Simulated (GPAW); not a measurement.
Records of electronic-structure calculations.

```
! title: Near-edge structure at the Al K edge of Al2O3 (Corundum, R-3c)
! method: X-ray absorption from dipole matrix elements to empty bands, plane-wave PAW revPBE (and 1 further level or step)
! program: GPAW 26.7.0
! settings of one run: absorber element Al, edge K, core hole FCH, cutoff 500 eV, 5×5×5 k-mesh, smearing width 0.02 eV, charge keyword 0 e, hole distance 4.76 Å, k mesh spectrum 7×7×7, empty bands 54, core width tabulated 0.42 eV
! cost: 11 runs, 11 min in all on 4 MPI ranks of Intel Xeon Platinum 8375C at 2.90GHz (Ice Lake), shared host (the runs of this entry)
! notes: The holes are only 4.8 Å apart, so the shape is probably not converged with cell size; no larger cell was run here. The mesh is coarse (0.26 Å⁻¹ between points), so small maxima may be mesh ripples. The structure is a published determination, not relaxed.
! absorber and edge: Al K, atom 1 of the ground-state input (counted from 1)
! surroundings: 3 O at 1.85 Å and 3 O at 1.97 Å (distorted octahedral, site symmetry 3)
! highest intensity below 16 eV: 4.2 eV above the zero, height 3.46
! photon energy of the zero, with the added terms: 1561.2 eV (raw 1575.2 eV; uncertain by a few eV)
CELL_PARAMETERS angstrom
2.38025 1.37424 4.33187
-2.38025 1.37424 4.33187
0.00000 -2.74848 4.33187
ATOMIC_POSITIONS crystal
Al 0.85216 0.85216 0.85216
Al 0.64784 0.64784 0.64784
Al 0.14784 0.14784 0.14784
Al 0.35216 0.35216 0.35216
O 0.05668 0.75000 0.44332
O 0.75000 0.44332 0.05668
O 0.44332 0.05668 0.75000
O 0.94332 0.25000 0.55668
O 0.25000 0.55668 0.94332
O 0.55668 0.94332 0.25000
```

[Logs are printed without paths, hosts, clocks, repeated set-up lines and the standing remarks that a program may print on its own settings, such as how far it seeks lower states.]

[Hosts, paths, dates, database ids (printed as entryN), source tags and the programs' standing remarks are cut or masked in the printed files.]

[Lists of maxima count a maximum above −3 eV only where it reaches 4 % of the highest in the window and stands out from its surroundings by 2 % of it (1.5 % where it reaches 55 %); shoulders and weaker maxima are passed over, and of the rest the first, up to two pre-edge ones and the few strongest are named.]
